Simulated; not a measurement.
# Cu2Se (Fm-3m): a soft mode frozen in

Aim: this structure of Cu2Se (Fm-3m) is to be tested for unstable modes, and one is followed downhill.

Method: DFT PBEsol, scalar-relativistic, plane waves, PAW; PAW set soft_1.

## Step 1: The starting structure

Symmetry: Fm-3m, No. 225, cubic system. The conventional cell has a = 5.718 Å, b = 5.718 Å, c = 5.718 Å, α = 90.00°, β = 90.00°, γ = 90.00°. Nearest to Cu lie 4 Se at 2.48 Å. Nearest to Se lie 8 Cu at 2.48 Å. Farther neighbours and most contacts between anions are not listed.

Coordinates:

```cif
data_structure
_symmetry_space_group_name_H-M 'Fm-3m'
_symmetry_Int_Tables_number 225
_cell_length_a 5.7183
_cell_length_b 5.7183
_cell_length_c 5.7183
_cell_angle_alpha 90.000
_cell_angle_beta 90.000
_cell_angle_gamma 90.000
_cell_volume 186.98
loop_
_atom_site_label
_atom_site_type_symbol
_atom_site_symmetry_multiplicity
_atom_site_Wyckoff_symbol
_atom_site_fract_x
_atom_site_fract_y
_atom_site_fract_z
_atom_site_occupancy
Cu1 Cu 8 c 0.25000 0.25000 0.75000 1
Se1 Se 4 a 0.00000 0.00000 0.00000 1
```

## Step 2: The dispersion

The cell comes from relaxations at this level that are not shown. Stability and thermal properties need the whole zone. Linear response on a 4×4×4 q mesh gives force constants as far as a supercell of that size would.

input.yaml reads:

```yaml
crystal:
  lattice:
    - [0.0, 2.8591522412, 2.8591522412]
    - [2.8591522412, 0.0, 2.8591522412]
    - [2.8591522412, 2.8591522412, 0.0]
  atoms:
    - { symbol: Cu, position: [0.75, 0.75, 0.75] }
    - { symbol: Cu, position: [0.25, 0.25, 0.25] }
    - { symbol: Se, position: [0.0, 0.0, 0.0] }
kpoints:
  mp_grid: { grid: [12, 12, 12] }
hamiltonian:
  xc: pbesol
  pseudopotentials: { kind: paw, paw: { folder: soft_1 }, xc_functional: pbe }
scf:
  occupations: { method: methfessel_paxton, width: 0.2 }
output:
  eigenvalues: true
phonons:
  method: dfpt
  qmesh: [4, 4, 4]
  temperatures: { t_max: 1000, t_step: 50 }
  qpath:
    path:
      - [[0.0, 0.0, 0.0], [0.5, 0.0, 0.5], [0.625, 0.25, 0.625]]
      - [[0.375, 0.375, 0.75], [0.0, 0.0, 0.0], [0.5, 0.5, 0.5], [0.5, 0.25, 0.75], [0.5, 0.0, 0.5]]
    npoints: 10
```

The run is started by

```console
> dft run input.yaml --threads 4 --pin off --max-ram 10240MiB --backend cpu --events-out ev --progress --plain --runs-dir out
```

Numbers of over 12 decimals in the logs are rounded to 6 here.

Log:

```text
Warning: phonons: the dynamical matrix that this run interpolates holds no multipole term above the dipole-dipole one, and a site of this crystal is no centre of inversion, so its interpolated transverse optical and acoustic branches and sound speeds can stay off near Gamma, and the density of states and the thermodynamics with them. What a run solves at a wave vector of phonons.qpoints, Gamma apart, where the deck admits one, is free of this, and under fd what a larger phonons.supercell samples
Engine: dft, aarch64-unknown-linux-gnu
Pseudopotentials: kind: paw
Pseudopotential: Cu, paw, valence charge 19, recommended cutoff 420 eV (normal), soft_1/Cu.paw
Pseudopotential: Se, paw, valence charge 16, recommended cutoff 420 eV (normal), soft_1/Se.paw
Functional definition: PBEsol
  exchange = pbesol_x
  correlation = pbesol_c
Crystal: 3 atoms, lattice volume = 46.746 Å³
Basis set: ecut = 420 eV, 941 PW (Γ), exchange–correlation on 60×60×60 points (8 copies of the dense FFT grid, shifted against one another)
Bands: 33, of which v1, the nominal top of the filled ones, is band 27 counted from 1 (26 counted from 0)
Symmetry: 48 space group operations
k-points: 72 of 1728
Non-local potential: Cu, projectors of the file, l = 0: 3, l = 1: 2, l = 2: 3, l = 3: 1
Non-local potential: Se, projectors of the file, l = 0: 2, l = 1: 2, l = 2: 3, l = 3: 1
PAW form: soft (Blöchl's): semilocal exchange-correlation on the pseudo side does not see the compensation charge
PAW frozen core: Cu, regenerated for the run's functional, and the local potential with it (the file was generated under x = pbe(κ = 0.804, μ = 0.219515), c = pbe(β = 0.066725))
PAW frozen core: Se, regenerated for the run's functional, and the local potential with it (the file was generated under x = pbe(κ = 0.804, μ = 0.219515), c = pbe(β = 0.066725))
PAW one-centre angular grid: Cu, 590 points (default); XC on 64 Gauss nodes
PAW one-centre angular grid: Se, 590 points (default); XC on 64 Gauss nodes
Initial density: superposition of atomic densities (chi_scale 0.1, normalization cell, long waves kept (reshape's long-wave potential 0.00 eV rms))
Initial wavefunctions: pseudopotential atomic-orbital guess
Functional: x = pbesol(κ = 0.804, μ = 0.123457), c = pbesol(β = 0.046)
SCF iter   1: F=—  HF=-18601.944204 eV  |F-HF|=—  |Δ(HF+E_count)|=         —  Δρ=4.43e-2  dr2=9.05e-1  ethr=3.10e-3  ⟨swp⟩=4.1  Hψ=7987  notcnv=0
preconditioner: auto → Kerker (q_TF=auto, 2.795 Å⁻¹)  [metal: Δε(μ)=0.015 eV  Ē_g=9.757 eV  σ=0.200 eV  W_gap=0.06  n_scr=14 (ndim 8)  ℏωp=28.7 eV  f_vac=0.060  D(μ)=0.36/eV (n_scr^D=0)]
SCF iter   2: F=—  HF=-18601.790418 eV  |F-HF|=—  |Δ(HF+E_count)|=   1.54e-1  S|Δr|=    0.00e0  Δρ=2.38e-2  dr2=2.89e-1  ethr=1.68e-3  ⟨swp⟩=3.0  Hψ=4637  notcnv=0  defer=90
SCF iter   3: F=—  HF=-18601.819858 eV  |F-HF|=—  |Δ(HF+E_count)|=   2.94e-2  S|Δr|=    0.00e0  Δρ=4.70e-2  dr2=5.84e-1  ethr=5.35e-4  ⟨swp⟩=2.0  Hψ=4410  notcnv=0  defer=90
SCF iter   4: F=—  HF=-18601.671664 eV  |F-HF|=—  |Δ(HF+E_count)|=   1.48e-1  S|Δr|=    0.00e0  Δρ=5.55e-3  dr2=4.53e-3  ethr=5.35e-4  ⟨swp⟩=2.6  Hψ=5008  notcnv=0  defer=90
SCF iter   5: F=—  HF=-18601.672704 eV  |F-HF|=—  |Δ(HF+E_count)|=   1.04e-3  S|Δr|=    0.00e0  Δρ=1.64e-3  dr2=4.29e-4  ethr=8.39e-6  ⟨swp⟩=2.0  Hψ=4232  notcnv=0  defer=90
SCF iter   6: F=—  HF=-18601.675116 eV  |F-HF|=—  |Δ(HF+E_count)|=   2.41e-3  S|Δr|=    0.00e0  Δρ=1.35e-3  dr2=3.66e-4  ethr=7.94e-7  ⟨swp⟩=2.0  Hψ=4234  notcnv=0  defer=90
SCF iter   7: F=—  HF=-18601.675335 eV  |F-HF|=—  |Δ(HF+E_count)|=   2.19e-4  S|Δr|=    0.00e0  Δρ=1.13e-4  dr2=3.55e-6  ethr=6.78e-7  ⟨swp⟩=2.0  Hψ=3657  notcnv=0  defer=90
SCF iter   8: F=—  HF=-18601.675340 eV  |F-HF|=—  |Δ(HF+E_count)|=   4.60e-6  S|Δr|=    0.00e0  Δρ=5.81e-5  dr2=8.81e-7  ethr=6.58e-9  ⟨swp⟩=2.0  Hψ=4103  notcnv=0  defer=90
SCF iter   9: F=—  HF=-18601.675340 eV  |F-HF|=—  |Δ(HF+E_count)|=   6.26e-8  S|Δr|=    0.00e0  Δρ=1.66e-5  dr2=1.22e-7  ethr=1.63e-9  ⟨swp⟩=2.0  Hψ=2688  notcnv=0  defer=90
SCF iter  10: F=—  HF=-18601.675340 eV  |F-HF|=—  |Δ(HF+E_count)|=   1.85e-8  S|Δr|=    0.00e0  Δρ=2.84e-6  dr2=4.66e-9  ethr=2.27e-10  ⟨swp⟩=2.1  Hψ=2670  notcnv=0  defer=90
[...]
SCF 1 converged in 13 iterations: F = -18601.675340 eV  dr2 = 2.59e-12
  greatest PAW one-centre occupation: 1.000 electrons in one spin orbital (limit 2), on the Cu atom at site 1 (counted from 0), in its partial waves of l = 0
Initial density: read from a saved state, or passed on in memory by an earlier SCF of this step, an earlier step, the calling program or the single point that the run made first
[...]
SCF iter   1: F=—  HF=-18601.675341 eV  |F-HF|=—  |Δ(HF+E_count)|=         —  Δρ=1.71e-7  dr2=9.59e-12  ethr=2.76e-8  ⟨swp⟩=3.0  Hψ=15116  notcnv=0
eigensolver tolerance schedule: the retry pair's looser diagonalisation over-reported the residual by 1550876.61 of it (diagonalisation noise at an unbounded share of the residual, at the tolerance the schedule requests for it); recorded, not acted on — ethr = c·dr2/N_el stays at c = 1.0e-1
preconditioner: auto → Kerker (q_TF=auto, 2.795 Å⁻¹)  [metal: Δε(μ)=0.093 eV  Ē_g=9.760 eV  σ=0.200 eV  W_gap=0.38  n_scr=14 (ndim 8)  ℏωp=28.7 eV  f_vac=0.071  D(μ)=0.24/eV (n_scr^D=0)]
SCF iter   2: F=—  HF=-18601.675340 eV  |F-HF|=—  |Δ(HF+E_count)|=   1.20e-6  S|Δr|=    0.00e0  Δρ=8.95e-8  dr2=2.81e-12  ethr=1.00e-12  ⟨swp⟩=4.0  Hψ=11872  notcnv=0
SCF iter   3: F=-18601.675340 eV  HF=-18601.675340 eV  |F-HF|=7.28e-12  |Δ(HF+E_count)|=  7.28e-12  S|Δr|=    0.00e0  Δρ=6.44e-8  dr2=7.02e-13  ethr=1.00e-12  ⟨swp⟩=1.1  Hψ=5055  notcnv=0
SCF 2 converged in 3 iterations: F = -18601.675340 eV  dr2 = 7.02e-13
k-points: 163 of 1728 (irreducible under 8 space group operations, time reversal used)
iter 1 solved again at ethr=7.90e-8 eV; its pass at ethr=3.10e-3 eV (dr2=4.27e-5 eV) is discarded
SCF iter   1: F=—  HF=-18601.675500 eV  |F-HF|=—  |Δ(HF+E_count)|=         —  Δρ=2.13e-4  dr2=1.32e-5  ethr=7.90e-8  ⟨swp⟩=3.0  Hψ=31410  notcnv=0  defer=645
preconditioner: auto → none  [insulator: Δε(μ)=0.000 eV  Ē_g=9.763 eV  n_scr=14 (ndim 8)  ℏωp=28.7 eV  f_vac=0.071  ε∞_Penn≈9.7]
SCF iter   2: F=—  HF=-18601.675502 eV  |F-HF|=—  |Δ(HF+E_count)|=   1.98e-6  Δρ=2.69e-4  dr2=1.95e-5  ethr=2.44e-8  ⟨swp⟩=2.0  Hψ=9347  notcnv=0  defer=319
SCF iter   3: F=—  HF=-18601.675497 eV  |F-HF|=—  |Δ(HF+E_count)|=   5.00e-6  Δρ=4.42e-5  dr2=5.58e-7  ethr=2.44e-8  ⟨swp⟩=2.0  Hψ=6931  notcnv=0  defer=258
SCF iter   4: F=—  HF=-18601.675495 eV  |F-HF|=—  |Δ(HF+E_count)|=   1.76e-6  Δρ=9.98e-6  dr2=2.20e-8  ethr=1.03e-9  ⟨swp⟩=2.4  Hψ=6600  notcnv=0  defer=240
SCF iter   5: F=—  HF=-18601.675495 eV  |F-HF|=—  |Δ(HF+E_count)|=   3.50e-9  Δρ=1.56e-6  dr2=4.42e-10  ethr=4.07e-11  ⟨swp⟩=1.1  Hψ=5155  notcnv=0  defer=240
SCF iter   6: F=-18601.675495 eV  HF=-18601.675495 eV  |F-HF|=0.00e0  |Δ(HF+E_count)|=  3.64e-11  Δρ=3.64e-7  dr2=2.45e-11  ethr=1.00e-12  ⟨swp⟩=7.4  Hψ=16497  notcnv=0
WARN: a fill by count may have filled part of one level: at k-index 0 the highest filled band, 13.380080 eV, and the lowest empty band, 13.380080 eV, stand 1.066e-14 eV apart, within the solve's uncertainty, 1.000e-5 eV. If they are one level, whatever splits it, however little, can move the result. A smearing (`scf.occupations.method` with a `width`) well over the split that the run's distortions make, where the dec [...]
SCF 3 converged in 6 iterations: F = -18601.675495 eV  dr2 = 2.45e-11
NSCF: frozen V_eff on 163 k-points
NSCF: frozen V_eff on 42 k-points
phonons: the run's symmetry doesn't show that the Born effective charges vanish, and it interpolates frequencies without the dipole-dipole term. In a polar insulator or semiconductor they then lack LO-TO splitting, and the branches near Gamma, sound speeds, density of states, thermodynamics and thermal conductivity can be off. Where the input admits it, phonons.dielectric: true or phonons.non_analytic_term supplies t [...]
NSCF: frozen V_eff on 72 k-points
NSCF: frozen V_eff on 163 k-points
DFPT response loops at q = (0, 0, 0) (fractional): preconditioner auto → Kerker (q_TF=auto, 2.795 Å⁻¹) (partly filled bands, converged f_vac=0.071); β = 1.00, the filter's whole step (`scf.mixing.beta` (0.50) is not read by the response loops under this deck's `scf.mixing.preconditioner`; to damp them name `kerker` or `kerker_dos`, under which they read `scf.mixing.beta`, and type it under 1.00, their step now; both keys bind the ground state too); Broyden in place of MSR1
NSCF: frozen V_eff on 1872 k-points
DFPT response loops at q = (0, 0, 0.25) (fractional): mixed as the last ones told, above
NSCF: frozen V_eff on 952 k-points
DFPT response loops at q = (0, 0, -0.5) (fractional): mixed as the last ones told, above
NSCF: frozen V_eff on 1020 k-points
DFPT response loops at q = (0, 0.25, 0.25) (fractional): mixed as the last ones told, above
NSCF: frozen V_eff on 3456 k-points
DFPT response loops at q = (0, 0.25, -0.5) (fractional): mixed as the last ones told, above
NSCF: frozen V_eff on 1872 k-points
DFPT response loops at q = (0, 0.25, -0.25) (fractional): mixed as the last ones told, above
NSCF: frozen V_eff on 560 k-points
DFPT response loops at q = (0, -0.5, -0.5) (fractional): mixed as the last ones told, above
NSCF: frozen V_eff on 1020 k-points
DFPT response loops at q = (0.25, -0.5, -0.25) (fractional): mixed as the last ones told, above
SCF converged after 13 iterations
Stability not checked: this state was not tested for a lower state beside it, because cold or Methfessel-Paxton smearing, or corrected tetrahedra, fill the levels in a way that the test cannot read (fill_not_monotonic; see scf.lower_state_search)
Free energy (F): -18601.675340 eV
Harris-Foulkes:  -18601.675340 eV  (|F-HF|=7.28e-12)
Internal energy: -18601.675267 eV  (E = F + TS)
E sigma→0 (E₀):  -18601.675322 eV
Entropy (-TS):   -0.000072 eV (-0.024 meV/atom)
Fermi energy:    13.348884 eV
Step filling:    the computed levels leave a gap of 0.0000 eV = 0.0 smearing widths at the electron count; against every level under it full and every level over it empty, smearing changes F+E_penalty+E_count by +0.158 meV and its σ→0 estimate by +0.176 meV
--- Per-component energies (eV) ---
  E_band       = -1179.769432
  E_kinetic    = 634.243524
  E_local      = -12586.500971  (includes V_loc(G=0)·N_el)
  E_nonlocal   = 1449.924594
  E_hartree    = 5639.826735
  E_xc         = -220.199968
  E_vxc        = -266.186520  (∫ρ·V_xc dr)
  E_paw        = -5656.235816  (= ΣΔE_a)
  E_vpaw       = -1690.904837  (= ΣTr[D̂ρ^β])
  E_aug_tail   = 0.001138  (compensation charges beyond the density's cutoff)
  E_ewald      = -7864.155362
  E_core_change = 1.420857  (= ΣΔE_core)
  E_smearing   = -0.000072  (= −TS)
  E_closure    = 0.000000  (closes the sum)
  Σ components = -18601.675340   (vs F -18601.675340, Δ=0.00e0)
--- Band table (eV; the first three rows and the last of 72) ---
  k-point 0: bands = [... 23 lower, 11.1704, 12.1565, 13.3780, 13.3780, 13.3780, 16.3016, 16.3016, 16.3016, ... 2 higher]
  k-point 1: bands = [... 23 lower, 11.1257, 12.0557, 13.2851, 13.2851, 13.4155, 16.2733, 16.4984, 16.4984, ... 2 higher]
  k-point 2: bands = [... 23 lower, 11.0020, 11.7412, 13.0900, 13.0900, 13.4707, 16.5061, 16.9465, 16.9465, ... 2 higher]
  k-point 71: bands = [... 23 lower, 10.6082, 10.6510, 11.3749, 11.3749, 17.3268, 17.5409, 17.5409, 17.6310, ... 2 higher]
--- Phonons (Γ-DFPT): 2 representative perturbations + reference (Σ response iterations 6) ---
  ASR residual: 6.223e-5 → 0.000e0 eV/Å²; symmetrization residual: 1.849e-6 eV/Å²
  ASR residual per site (eV/Å²): 6.22e-5 6.22e-5 2.33e-5
  Γ frequencies (cm⁻¹): 0.00 0.00 0.00 96.39 96.39 96.39 106.30 106.30 106.30
--- Phonons (arbitrary-q DFPT): 8 irreducible q on the 4×4×4 mesh ---
  q = [0.0000, 0.0000, 0.0000] (star 1, of the zone-centre solve; hermiticity 2.13e-6, symmetrization 2.49e-11): 0.00 0.00 0.00 96.39 96.39 96.39 106.30 106.30 106.30
  q = [0.0000, 0.0000, 0.2500] (star 8, 2 solved perturbations on 936 of 1728 k-point pairs; hermiticity 1.72e-6, symmetrization 8.92e-12): -21.55 -21.55 69.13 100.65 100.65 103.61 138.21 138.21 181.20
  q = [0.0000, 0.0000, -0.5000] (star 4, 2 solved perturbations on 476 of 1728 k-point pairs; hermiticity 2.19e-6, symmetrization 7.09e-12): -42.66 -42.66 41.26 101.16 101.16 125.77 154.81 154.81 202.08
  q = [0.0000, 0.2500, 0.2500] (star 6, 4 solved perturbations in 1608 linear systems a pass and spin channel, the states on 510 of 1728 k-point pairs; hermiticity 9.15e-7, symmetrization 9.23e-13): -29.26 -29.26 92.29 95.11 95.11 99.49 163.46 163.46 175.34
  q = [0.0000, 0.2500, -0.5000] (star 24, 4 solved perturbations in 5328 linear systems a pass and spin channel, the states on 1728 of 1728 k-point pairs; hermiticity 1.27e-6, symmetrization 4.90e-13): -49.26 6.65 68.99 93.18 99.00 118.84 175.84 183.00 198.16
  q = [0.0000, 0.2500, -0.2500] (star 12, 4 solved perturbations in 2892 linear systems a pass and spin channel, the states on 936 of 1728 k-point pairs; hermiticity 1.04e-6, symmetrization 8.14e-13): -34.03 42.51 57.13 89.16 101.89 115.22 161.27 182.98 195.14
  q = [0.0000, -0.5000, -0.5000] (star 3, 4 solved perturbations in 886 linear systems a pass and spin channel, the states on 280 of 1728 k-point pairs; hermiticity 5.61e-7, symmetrization 7.62e-13): -63.99 -63.99 86.91 99.38 99.38 123.01 187.91 187.91 190.98
  q = [0.2500, -0.5000, -0.2500] (star 6, 4 solved perturbations in 1544 linear systems a pass and spin channel, the states on 510 of 1728 k-point pairs; hermiticity 3.12e-7, symmetrization 1.42e-12): -45.78 54.28 54.28 79.22 106.53 116.91 192.85 192.85 193.47
  sum rule: each row above includes the acoustic sum rule's correction from the zone centre's row sums; it moved no ω² by more than (0.52 cm⁻¹)²
  mesh force constants: q→R imaginary residual 4.07e-18; ASR residual 6.223e-5 → 0.000e0 eV/Å²; symmetrization residual 1.776e-15 eV/Å²
  interpolated dispersion: 62 rows × 9 modes
  density of states and harmonic sums: on the 20×20×20 q-mesh, interpolated from the force constants of a 4×4×4 supercell (no non-analytic term)
  largest difference from the sums on the solved wave vectors: F 1.57e-2 eV, S 1.84e-5 and C_V 1.82e-6 eV/K
  zero-point energy: 0.057162 eV/cell   skipped modes (ω ≤ 0): 355, of them read as no rigid motion or as one in doubt: 352 (1.345e0 modes/cell left out, lowest -63.99 cm⁻¹)   left out of the sums: 1.50e-1 of the cell's modes: C_V's classical limit lies that fraction below 3 k_B per atom; for a crystal, a wire or a layer, F and S can be off by more, and a phonons.interpolated_qmesh denser along its periods is the remedy for the sampling
```

Elapsed: 14 min, on 4 threads of Arm Neoverse V1, shared host; peak memory 6 GiB; 56 min of CPU time.

This step gave:

* volume per atom: 15.58 Å³
* gap on the k-mesh: 0 eV
* sum-rule residual before enforcement: 6.22e-5 eV/Å²
* lowest frequency on the path: -63.99 cm⁻¹
* point group: m-3m
* highest frequency on the path or at a solved wavevector: 202.1 cm⁻¹
* highest optical mode at the zone centre (no LO-TO term): 106.3 cm⁻¹
* lowest optical zone-centre mode: 96.39 cm⁻¹
* lowest mode on the q mesh (acoustic modes at Γ apart): -63.99 cm⁻¹

Frequencies (cm⁻¹) solved at each irreducible wavevector; negative means imaginary. Frequencies by wavevector, by row:

| q in reciprocal lattice units | star | mode 1 | mode 2 | mode 3 | mode 4 | mode 5 | mode 6 | mode 7 | mode 8 | mode 9 |
| --- | --- | --- | --- | --- | --- | --- | --- | --- | --- | --- |
| 0 0 0 | 1 | 0 | 0 | 0 | 96.4 | 96.4 | 96.4 | 106.3 | 106.3 | 106.3 |
| 0 0 0.25 | 8 | -21.6 | -21.6 | 69.1 | 100.7 | 100.7 | 103.6 | 138.2 | 138.2 | 181.2 |
| 0 0 -0.5 | 4 | -42.7 | -42.7 | 41.3 | 101.2 | 101.2 | 125.8 | 154.8 | 154.8 | 202.1 |
| 0 0.25 0.25 | 6 | -29.3 | -29.3 | 92.3 | 95.1 | 95.1 | 99.5 | 163.5 | 163.5 | 175.3 |
| 0 0.25 -0.5 | 24 | -49.3 | 6.7 | 69 | 93.2 | 99 | 118.8 | 175.8 | 183 | 198.2 |
| 0 0.25 -0.25 | 12 | -34 | 42.5 | 57.1 | 89.2 | 101.9 | 115.2 | 161.3 | 183 | 195.1 |
| 0 -0.5 -0.5 | 3 | -64 | -64 | 86.9 | 99.4 | 99.4 | 123 | 187.9 | 187.9 | 191 |
| 0.25 -0.5 -0.25 | 6 | -45.8 | 54.3 | 54.3 | 79.2 | 106.5 | 116.9 | 192.8 | 192.8 | 193.5 |

Interpolated from a 4×4×4 q mesh. Phonon branches along the path, in cm⁻¹:

| point | branch 1 | branch 2 | branch 3 | branch 4 | branch 5 | branch 6 | branch 7 | branch 8 | branch 9 |
| --- | --- | --- | --- | --- | --- | --- | --- | --- | --- |
| Γ | 0 | 0 | 0 | 96 | 96 | 96 | 106 | 106 | 106 |
| halfway | -29 | -29 | 92 | 95 | 95 | 100 | 164 | 164 | 175 |
| X | -64 | -64 | 87 | 99 | 99 | 123 | 188 | 188 | 191 |
| halfway | -62 | -52 | 83 | 96 | 100 | 121 | 186 | 192 | 192 |
| U | -56 | -20 | 71 | 92 | 101 | 119 | 182 | 193 | 198 |
| jump to K | -56 | -20 | 71 | 92 | 101 | 119 | 182 | 193 | 198 |
| halfway | -22 | 34 | 68 | 90 | 103 | 109 | 145 | 168 | 184 |
| Γ | 0 | 0 | 0 | 96 | 96 | 96 | 106 | 106 | 106 |
| halfway | -22 | -22 | 69 | 101 | 101 | 104 | 138 | 138 | 181 |
| L | -43 | -43 | 41 | 101 | 101 | 126 | 155 | 155 | 202 |
| halfway | -42 | 39 | 44 | 90 | 102 | 120 | 172 | 180 | 201 |
| W | -46 | 54 | 54 | 79 | 106 | 117 | 193 | 193 | 194 |
| halfway | -55 | -43 | 82 | 87 | 104 | 120 | 190 | 191 | 193 |
| X | -64 | -64 | 87 | 99 | 99 | 123 | 188 | 188 | 191 |

The phonon branches as a text plot (rows in cm⁻¹):

```
    197 |         *** **********             ********************
    185 |       *********** *** *           *         ****  *****
    174 |      ***         **  * *                   ***
    163 |    ***             ** *          *       ***
    152 |    **                * ***      *   *****
    141 |   *                   * **        **
    130 |                        *  *    * *    ***
    119 |  *      *************   ** *    *   **   **************
    108 |****   **             ***********  **         ********
     97 |***********************  *********************       ***
     86 |         ******   *******                    ***   *****
     75 |    **         ***                 *            ****
     64 |   *              *   *****       * **            *
     52 |                   ***           *    *        ***
     41 |  *                ****    *    *      ********   *
     30 |                  *    **                   *
     19 | *                       ****  *
      8 | ***                        *  **
     -3 |*                          ****  *                 *
    -14 |    **                  ***       *        *
    -25 |      *         **    **           **     *
    -36 |       *       *    **               *** * ***      *
    -47 |        *     *   **                    ***   ********
    -58 |         *********                                   ***
         Γ           X  U|K            Γ         L        W     X
```

Symmetry leaves 8 wavevectors to solve. The lowest mode among them, the acoustic zeros apart, lies at q = (0, -0.5, -0.5) and is imaginary, 64.0i cm⁻¹, so the energy falls along it.

(Part 1 of 3 ends here.)

[Logs are printed without paths, hosts, clocks, repeated set-up lines and the standing remarks that a program may print on its own settings, such as how far it seeks lower states.]

[Hosts, paths, dates, database ids (printed as entryN), source tags and the programs' standing remarks are cut or masked in the printed files.]
